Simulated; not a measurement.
**V_N (+1) in a 72-atom cell of GaN (P6_3mc)**

How does the lattice of GaN (P6_3mc) respond to V_N at charge +1, and which states lie at the filling edge? The model is a cell of 72 host atoms with 1 N taken out.

Main program and level: unnamed code; plane-wave PAW DFT, r2SCAN and HSE06; relaxation and single points of a defect supercell at fixed charge in a uniform background.

### 1. The structure

The cell holds 71 atoms: 36 Ga and 35 N. Its edges and angles: a = 9.550 Å, b = 9.550 Å, c = 10.368 Å, α = 90.0°, β = 90.0°, γ = 120.0°. It derives from GaN (space group P6_3mc). Nearest the centre at fractional (0.556, 0.444, 0.438): Ga57 at 1.95 Å, Ga26 at 1.95 Å, Ga34 at 1.95 Å, Ga33 at 1.95 Å, N59 at 3.18 Å, N28 at 3.18 Å, N35 at 3.18 Å, N32 at 3.18 Å. The cell carries charge +1.

Structure file:

```xyz
71
Lattice="9.5498 0.0000 0.0000 -4.7749 8.2704 0.0000 0.0000 0.0000 10.3677" Properties=species:S:1:pos:R:3 pbc="T T T"
Ga    1.5916    0.9189    2.5873
Ga    0.0000    1.8378    5.1792
N     1.5916    0.9189    4.5405
N     0.0000    1.8378    1.9486
Ga    1.5916    0.9189    7.7711
Ga    0.0000    1.8378   10.3630
N     1.5916    0.9189    9.7243
N     0.0000    1.8378    7.1324
Ga    0.0000    3.6757    2.5873
Ga   -1.5917    4.5947    5.1792
N     0.0000    3.6757    4.5405
N    -1.5917    4.5947    1.9486
Ga    0.0000    3.6757    7.7711
Ga   -1.5917    4.5947   10.3630
N     0.0000    3.6757    9.7243
N    -1.5917    4.5947    7.1324
Ga   -1.5917    6.4325    2.5873
Ga   -3.1833    7.3515    5.1792
N    -1.5917    6.4325    4.5405
N    -3.1833    7.3515    1.9486
Ga   -1.5917    6.4325    7.7711
Ga   -3.1833    7.3515   10.3630
N    -1.5917    6.4325    9.7243
N    -3.1833    7.3515    7.1324
Ga    4.7750    0.9189    2.5873
Ga    3.1832    1.8378    5.1792
N     4.7750    0.9189    4.5405
N     3.1832    1.8378    1.9486
Ga    4.7750    0.9189    7.7711
Ga    3.1832    1.8378   10.3630
N     4.7750    0.9189    9.7243
N     3.1832    1.8378    7.1324
Ga    3.1833    3.6757    2.5873
Ga    1.5916    4.5947    5.1792
N     1.5916    4.5947    1.9486
Ga    3.1833    3.6757    7.7711
Ga    1.5916    4.5947   10.3630
N     3.1833    3.6757    9.7243
N     1.5916    4.5947    7.1324
Ga    1.5917    6.4325    2.5873
Ga    0.0000    7.3515    5.1792
N     1.5917    6.4325    4.5405
N     0.0000    7.3515    1.9486
Ga    1.5917    6.4325    7.7711
Ga    0.0000    7.3515   10.3630
N     1.5917    6.4325    9.7243
N     0.0000    7.3515    7.1324
Ga    7.9582    0.9189    2.5873
Ga    6.3666    1.8378    5.1792
N     7.9582    0.9189    4.5405
N     6.3666    1.8378    1.9486
Ga    7.9582    0.9189    7.7711
Ga    6.3666    1.8378   10.3630
N     7.9582    0.9189    9.7243
N     6.3666    1.8378    7.1324
Ga    6.3666    3.6757    2.5873
Ga    4.7749    4.5947    5.1792
N     6.3666    3.6757    4.5405
N     4.7749    4.5947    1.9486
Ga    6.3666    3.6757    7.7711
Ga    4.7749    4.5947   10.3630
N     6.3666    3.6757    9.7243
N     4.7749    4.5947    7.1324
Ga    4.7749    6.4325    2.5873
Ga    3.1833    7.3515    5.1792
N     4.7749    6.4325    4.5405
N     3.1833    7.3515    1.9486
Ga    4.7749    6.4325    7.7711
Ga    3.1833    7.3515   10.3630
N     4.7749    6.4325    9.7243
N     3.1833    7.3515    7.1324
```

Known beforehand: the electronic dielectric constant, (5.83, 5.83, 6.02), and the static one, (10.10, 10.10, 11.19), computed on the host (DFPT, PBEsol).

The cell's shortest repeat is 9.5 Å.

### 2. Relaxation, r2SCAN

Each atom starts 0.05 Å or so off its site in a random direction: a symmetric start keeps its symmetry, and would miss off-centre moves and Jahn–Teller distortions. Forces are taken at one point at (¼, ¼, ¼). The cell holds 1 electron fewer than the neutral one, with a uniform background that keeps it neutral on the whole.

Contents of qp1.relax/input.yaml:

```yaml
crystal:
  lattice:
    - [3.18327261, 0.0, 0.0]
    - [-1.5916363, 2.75679494, 0.0]
    - [0.0, 0.0, 5.18383173]
  atoms:
    - { symbol: Ga, position: [0.666667, 0.333333, 0.499106] }
    - { symbol: Ga, position: [0.333333, 0.666667, 0.999106] }
    - { symbol: "N", position: [0.666667, 0.333333, 0.875894] }
    - { symbol: "N", position: [0.333333, 0.666667, 0.375894] }
  supercell: [3, 3, 2]
  defects: [{ vacancy: 34 }]
total_charge: 1
basis:
  ecutwfc: 500
  xc_grid: 2
hamiltonian:
  xc: r2scan
  pseudopotentials: { kind: paw, paw: { folder: soft_1 } }
kpoints:
  mp_grid: { grid: [1, 1, 1], shift: [0.25, 0.25, 0.25] }
scf:
  occupations: { method: fixed }
  max_iter: 80
output:
  forces: true
  charged_corrections:
    epsilon: [5.83, 5.83, 6.02]
    static_epsilon: [10.1, 10.1, 11.19]
    defect_position: [0.555556, 0.444444, 0.437947]
relax:
  f_tol: 0.02
  max_steps: 60
  random_displacement: { amplitude: 0.05, seed: 2139 }
checkpoint:
  write: "../qp1.relax.run"
  compress: false
  write_wavefunctions: true
  write_every: 100000
```

On the command line:

```bash
> dft run input.yaml --threads 32 --pin off --max-ram 84787MiB --backend cuda --events-out ev --progress --plain --runs-dir out --max-vram 78GiB
```

Numbers of over 12 decimals in the logs are rounded to 6 here.

The program printed:

```text
[... repeated set-up lines and file paths are left out, and long positions are rounded to six places ...]
Engine: dft, aarch64-unknown-linux-gnu
Pseudopotentials: kind: paw
Pseudopotential: Ga, paw, valence charge 13, recommended cutoff 500 eV (meta_gga), soft_1/Ga.paw
Pseudopotential: N, paw, valence charge 5, recommended cutoff 500 eV (meta_gga), soft_1/N.paw
Functional definition: r2SCAN
  parameter k0 = 0.174
  parameter k1 = 0.065
  parameter a1 = 4.9479
  exchange = r2scan_x(k0 = k0, k1 = k1, a1 = a1)
  correlation = r2scan_c
[...]
Crystal: 71 atoms, lattice volume = 818.845 Å³
Basis set: ecut = 500 eV, 20899 PW (Γ), exchange–correlation on 144×144×160 points (8 copies of the dense FFT grid, shifted against one another)
Bands: 392, of which v1, the nominal top of the filled ones, is band 321 counted from 1 (320 counted from 0)
Symmetry: 1 space group operations
k-points: 1
Non-local potential: Ga, projectors of the file, l = 0: 2, l = 1: 2, l = 2: 3, l = 3: 1
Non-local potential: N, projectors of the file, l = 0: 2, l = 1: 2, l = 2: 1
PAW form: soft (Blöchl's): semilocal exchange-correlation on the pseudo side does not see the compensation charge
PAW frozen core: Ga, regenerated for the run's functional (the file was generated under x = pbe(κ = 0.804, μ = 0.219515), c = pbe(β = 0.066725))
PAW frozen core: N, regenerated for the run's functional (the file was generated under x = pbe(κ = 0.804, μ = 0.219515), c = pbe(β = 0.066725))
PAW one-centre angular grid: Ga, 590 points (default); XC on 160 Gauss nodes
PAW one-centre angular grid: N, 302 points (default); XC on 160 Gauss nodes
Initial density: superposition of atomic densities (chi_scale 0.1, normalization cell, long waves kept (reshape's long-wave potential 0.27 eV rms))
Initial wavefunctions: pseudopotential atomic-orbital guess
[...]
Functional: x = r2scan, c = r2scan; τ floored in thin density (d = 2e-4 eV/Å³)
SCF iter   1: F=—  HF=-149990.464455 eV  |Δ(HF+E_count)|=         —  Δρ=1.18e-1  dr2=8.89e1  dr2_τ=9.83e0  Hψ=1027
preconditioner: auto → Resta (q_TF=auto, 2.620 Å⁻¹)  ε∞=4.4  [insulator: Δε(μ)=3.100 eV  Ē_g=17.911 eV  n_scr=236 (ndim 8)  ℏωp=32.9 eV  f_vac=0.000  ε∞_Penn≈4.4]
SCF iter   2: F=—  HF=-149971.308192 eV  |Δ(HF+E_count)|=    1.92e1  Δρ=5.21e-2  dr2=1.22e1  dr2_τ=1.32e0  Hψ=756
[...]
SCF iter   9: F=-149972.212495 eV  HF=-149972.212496 eV  |Δ(HF+E_count)|=   2.12e-6  Δρ=1.66e-5  dr2=2.27e-6  dr2_τ=1.34e-7  Hψ=1264
SCF 1 converged in 9 iterations: F = -149972.212495 eV  dr2 = 2.27e-6
  greatest PAW one-centre occupation: 0.994 electrons in one spin orbital (limit 2), on the Ga atom at site 44 (counted from 0), in its partial waves of l = 2
relax step   1: F+E_penalty+E_count = -149972.21249539 eV  Δ(F+E_penalty+E_count) = +0.000e0 eV  max|allowed force component| = 1.692e0 eV/Å  Δτ_max = 0.0000 Å  (9 SCF iters, dr2 threshold 1.00e-5 eV, accepted)
[... the SCF cycles and remarks between the steps are left out from here to the last step ...]
relax step   2: F+E_penalty+E_count = -149973.76538875 eV  Δ(F+E_penalty+E_count) = -1.553e0 eV  max|allowed force component| = 7.992e-1 eV/Å  Δτ_max = 0.0840 Å  (6 SCF iters, dr2 threshold 1.00e-4 eV, accepted)
relax step   3: F+E_penalty+E_count = -149974.25318233 eV  Δ(F+E_penalty+E_count) = -4.878e-1 eV  max|allowed force component| = 8.826e-2 eV/Å  Δτ_max = 0.0435 Å  (6 SCF iters, dr2 threshold 3.99e-5 eV, accepted)
relax step   4: F+E_penalty+E_count = -149974.25391814 eV  Δ(F+E_penalty+E_count) = -7.358e-4 eV  max|allowed force component| = 3.962e-2 eV/Å  Δτ_max = 0.0285 Å  (7 SCF iters, dr2 threshold 4.87e-7 eV, accepted)
relax step   5: F+E_penalty+E_count = -149974.25608144 eV  Δ(F+E_penalty+E_count) = -2.163e-3 eV  max|allowed force component| = 2.497e-2 eV/Å  Δτ_max = 0.0131 Å  (7 SCF iters, accepted)
[...]
SCF iter   1: F=—  HF=-149974.252753 eV  |Δ(HF+E_count)|=         —  Δρ=6.89e-4  dr2=1.57e-3  dr2_τ=2.84e-3  Hψ=890
[...]
SCF iter   6: F=-149974.256362 eV  HF=-149974.256362 eV  |Δ(HF+E_count)|=   3.36e-8  Δρ=2.60e-6  dr2=4.91e-8  dr2_τ=3.42e-9  Hψ=1355
SCF 6 converged in 6 iterations: F = -149974.256362 eV  dr2 = 4.91e-8
relax step   6: F+E_penalty+E_count = -149974.25636201 eV  Δ(F+E_penalty+E_count) = -2.806e-4 eV  max|allowed force component| = 1.461e-2 eV/Å  Δτ_max = 0.0083 Å  (6 SCF iters, accepted)
[...]
NSCF: frozen V_eff on 1 k-points
the band table was solved once a step of the walk had ended and its energy, with any forces and stress, was formed, with the checks that follow a solve (1882 applications of the Hamiltonian). They found nothing against the state; [...]
[...]
iter 1 solved again at ethr=7.68e-12 eV; its pass at ethr=3.10e-3 eV (dr2=4.93e-8 eV) is discarded
SCF iter   1: F=—  HF=-149974.256362 eV  |Δ(HF+E_count)|=         —  Δρ=2.60e-6  dr2=4.91e-8  dr2_τ=3.42e-9  Hψ=1408
[...]
SCF iter   2: F=-149974.256362 eV  HF=-149974.256362 eV  |Δ(HF+E_count)|=   1.16e-8  Δρ=1.50e-6  dr2=1.50e-8  dr2_τ=5.13e-10  Hψ=1056
SCF 7 converged in 2 iterations: F = -149974.256362 eV  dr2 = 1.50e-8
[...]
NSCF: frozen V_eff on 1 k-points
the band table was solved once a step of the walk had ended and its energy, with any forces and stress, was formed, with the checks that follow a solve (1444 applications of the Hamiltonian). They found nothing against the state; [...]
SCF converged after 2 iterations
Free energy (F): -149974.256362 eV
Harris-Foulkes:  -149974.256362 eV  (|F-HF|=1.28e-8)
Internal energy: -149974.256362 eV  (E = F + TS)
E sigma→0 (E₀):  -149974.256362 eV
Fermi energy:    9.280291 eV
--- Per-component energies (eV) ---
  E_band       = -626.233721
  E_kinetic    = 8506.427677
  E_local      = -51224.127462  (includes V_loc(G=0)·N_el)
  E_nonlocal   = -1948.687703
  E_hartree    = 32478.005841
  E_xc         = -4099.449396
  E_vxc        = -4939.861250  (∫ρ·V_xc dr)
  E_paw        = -76955.022879  (= ΣΔE_a)
  E_vpaw       = -16245.067020  (= ΣTr[D̂ρ^β])
  E_aug_tail   = 0.000868  (compensation charges beyond the density's cutoff)
  E_vtau       = 269.070233  (kinetic-family band-sum trace: ∫τ·v_τ [+ j·A + Jᵃ·Aᵃ] dr)
  E_ewald      = -56706.858189
  E_core_change = -24.545120  (= ΣΔE_core)
  E_smearing   = -0.000000  (= −TS)
  E_closure    = -0.000000  (closes the sum)
  E_deformation_potential = 17.959545  (in the stress; not in F)
  Σ components = -149974.256362   (vs F -149974.256362, Δ=0.00e0)
--- Forces (eV/Å), atoms counted from 1 ---
  atom   1  Ga    -0.00350063     0.00237931    -0.00434682
  atom   2  Ga    -0.00057338     0.00711622     0.00102953
  [... 4 atoms left out ...]
  [... 65 more lines of this table ...]
  max |Σ_I F_I| component: 6.96e-3 eV/Å
--- Charged-cell corrections in eV (Makov–Payne, q = +1.000 e, ε = [10.100, 10.100, 11.190]) ---
  F (periodic)     = -149974.256362  (uncorrected; the corrections below are reported, never added to it)
  E_corr1          = +0.209877  (monopole, q²α_M/2ε̄L, of the cell on which ε is isotropic)
  F Makov-Payne    = -149974.046485  (F + E_corr1; no measured alignment; for a localised charge, not one spread in a band: unchecked)
  no potential alignment in this run, which stands beside a crystal: run the host's input off dft write-host-input, and read the two finished runs by dft place-levels (neither reads a slab, a wire or a sheet, whose cell leaves a vacuum)
--- Band table (eV) ---
  k-point 0: bands = ["-7.1977", "-7.0028", "-6.9887", "-6.9165", "-6.7720", "-6.7487", "-6.6371", "-6.6237", "-6.5792", "-6.5293", [... rest cut ...]
--- Relaxed structure (6 steps of the walk, 6 accepted, 0 SCFs on fresh bases) ---
  F+E_penalty+E_count = -149974.25636201 eV   max|allowed force component| = 1.461e-2 eV/Å
  atoms:
    - { symbol: Ga, position: [0.221469, 0.110695, 0.249103] }
    - { symbol: Ga, position: [0.110662, 0.221897, 0.499787] }
    [... 4 atoms left out ...]
  [... 65 more lines of this table ...]
```

It took 5.8 s on 1 × NVIDIA GB200 with 32 threads of Arm Neoverse V2, shared host; peak memory 1.8 GiB.

Step by step:

```tsv
step	energy less that of the first step (eV)	largest force component (eV/Å)
1	0.0000	1.6919
2	-1.5529	0.7992
3	-2.0407	0.0883
4	-2.0414	0.0396
5	-2.0436	0.0250
6	-2.0439	0.0146
```

The atoms that moved most (Å, from the sites as typed, ahead of the random displacement, the mean shift of all atoms taken out):

```tsv
atom	dx	dy	dz	length
Ga33	-0.002	0.001	-0.028	0.028
N59	-0.004	-0.003	0.025	0.025
N28	0.000	0.005	0.024	0.024
Ga57	0.018	0.012	0.008	0.023
Ga26	-0.001	-0.021	0.008	0.023
N39	0.011	-0.006	-0.014	0.019
N32	0.000	0.012	-0.012	0.017
N35	0.004	-0.002	0.017	0.017
```

The largest force component ends at 0.0146 eV/Å, within the tolerance of 0.02 eV/Å. The energy fell by 2.04 eV, counted from the randomly displaced start.

Neighbours of the ideal centre at the end:

```tsv
atom	distance (Å)
Ga34	1.946
Ga26	1.965
Ga57	1.970
Ga33	1.984
N39	3.156
N32	3.157
N28	3.157
N59	3.158
N63	3.160
N35	3.164
N27	3.169
N11	3.169
N3	3.171
N58	3.171
N42	3.173
N66	3.177
```

### 3. Single point on the relaxed structure

Defect states can disperse in a cell of this size, so the energy is taken again at a 2×2×2 shifted mesh, on the relaxed structure. This run also reports how far each state near the gap is spread.

The sampling is now a 2×2×2 shifted mesh.

Contents of qp1.semi/input.yaml:

```yaml
crystal:
  checkpoint: "../qp1.relax.run"
  host: checkpoint
total_charge: 1
basis:
  ecutwfc: 500
  xc_grid: 2
hamiltonian:
  xc: r2scan
  pseudopotentials: { kind: paw, paw: { folder: soft_1 } }
kpoints:
  mp_grid: { grid: [2, 2, 2], shift: [0.5, 0.5, 0.5] }
scf:
  occupations: { method: fixed }
  max_iter: 80
output:
  forces: true
  charged_corrections:
    epsilon: [5.83, 5.83, 6.02]
    static_epsilon: [10.1, 10.1, 11.19]
    defect_position: [0.555556, 0.444444, 0.437947]
  eigenvalues: true
  eigenstates: { localisation: true }
checkpoint:
  read: "../qp1.relax.run"
  write: "../qp1.semi.run"
  compress: false
  write_wavefunctions: false
  write_every: 100000
```

The program printed:

```text
[...]
crystal.checkpoint: the structure is that of <dir>, a `relax` run, at its step 6: its result, under r2scan at a charge of 1 e; 71 atoms read, 0 with a starting moment; crystal.structure_sha256 for this input is
[...]
device memory: the entry about to start is reckoned to put 14.6 GiB on a device that reports 172.2 GiB free (of which the cap on the GPU budget leaves the run 78.0 GiB)
GPU FFT provider: cuFFT
GPU libraries: cuBLAS 13.8.1, cuFFT 12.4.0, cuSOLVER 12.3.2
GPU matrix products: emulated (plane waves: as basis.precision tells), large ones in fixed point in workspaces of 1.00 GiB
Crystal: 71 atoms, lattice volume = 818.845 Å³
Basis set: ecut = 500 eV, 20899 PW (Γ), exchange–correlation on 144×144×160 points (8 copies of the dense FFT grid, shifted against one another)
Bands: 392, of which v1, the nominal top of the filled ones, is band 321 counted from 1 (320 counted from 0)
Symmetry: 1 space group operations
[...]
k-points: 4 of 8 (time reversal used)
[...]
Stability of the state it starts from, as read at its close in the unpolarized treatment: not read negative (Ritz values of 1 − χ₀K, real part plus size of imaginary part, from 1.2 to 1.5, by its mixing steps under no symmetry)
[...]
GPU buffer pool allocated for 414720 grid points (all kernels)
GPU transforms: local potential: pruned to the plane-wave sphere, on 72×72×75; band sums: pruned to the plane-wave sphere, on 72×72×80
[...]
SCF iter   8: F=-149972.956386 eV  HF=-149972.956386 eV  |Δ(HF+E_count)|=   6.96e-8  Δρ=1.69e-6  dr2=2.54e-8  dr2_τ=2.50e-9  Hψ=6906
SCF 1 converged in 8 iterations: F = -149972.956386 eV  dr2 = 2.54e-8
[...]
SCF converged after 8 iterations
Free energy (F): -149972.956386 eV
[...]
Internal energy: -149972.956386 eV  (E = F + TS)
E sigma→0 (E₀):  -149972.956386 eV
Fermi energy:    9.283390 eV
[...]
--- Forces (eV/Å), atoms counted from 1 ---
  atom   1  Ga    -0.00798916     0.00971085    -0.06041282
  atom   2  Ga    -0.04247157     0.03201888     0.02708978
  [... 4 atoms left out ...]
  [... 65 more lines of this table ...]
  max |Σ_I F_I| component: 8.02e-3 eV/Å
[...]
F Makov-Payne    = n/a  (the rows are of the electrons' constant alone; dft place-levels tells what screens the charge)
[...]
--- Band table (eV) ---
[...]
```

The job ended after 3.2 s (1 × NVIDIA GB200 with 32 threads; peak memory 1.7 GiB; 26 s of CPU time).

The column dr2 measures how far the density is from self-consistency, as an energy; F and HF (Harris–Foulkes) agree once it is small.

Under r2SCAN at a 2×2×2 shifted mesh the largest force component on this structure is 0.07 eV/Å.

From eigenstates.tsv, first k-point; energies on the run's zero. The participation number counts the atoms that a state is spread over, of 71; bands count from 0.

```tsv
spin	band	energy (eV)	occupation	participation	largest share on	share
both	315	8.703	2.00	41.1	N38	0.05
both	316	8.726	2.00	42.0	N62	0.05
both	317	8.792	2.00	39.9	N43	0.04
both	318	8.973	2.00	42.6	N54	0.04
both	319	9.028	2.00	41.2	N23	0.04
both	320	9.283	2.00	18.2	Ga34	0.11
both	321	12.266	0.00	11.3	Ga57	0.20
both	322	12.579	0.00	10.5	Ga33	0.26
both	323	12.636	0.00	10.2	Ga34	0.25
both	324	13.544	0.00	64.0	Ga57	0.04
both	325	14.187	0.00	60.6	N47	0.03
```

Under r2SCAN at the first k-point of a 2×2×2 shifted mesh, the highest filled state is spread over 18 of 71 atoms, and the lowest empty one, 2.98 eV above it, is spread over 11 of 71 atoms.

(Continued in part 2 of 2.)

[Logs are printed without paths, hosts, clocks, repeated set-up lines and the standing remarks that a program may print on its own settings, such as how far it seeks lower states.]

[Hosts, paths, dates, database ids (printed as entryN), source tags and the programs' standing remarks are cut or masked in the printed files.]

[A defect's name tells the site on which it was built; relaxed atoms can leave that site.]

[For some hosts the program warned that the k-mesh of the response run may be too coarse for force constants and the static dielectric constant; such warnings are not shown here.]
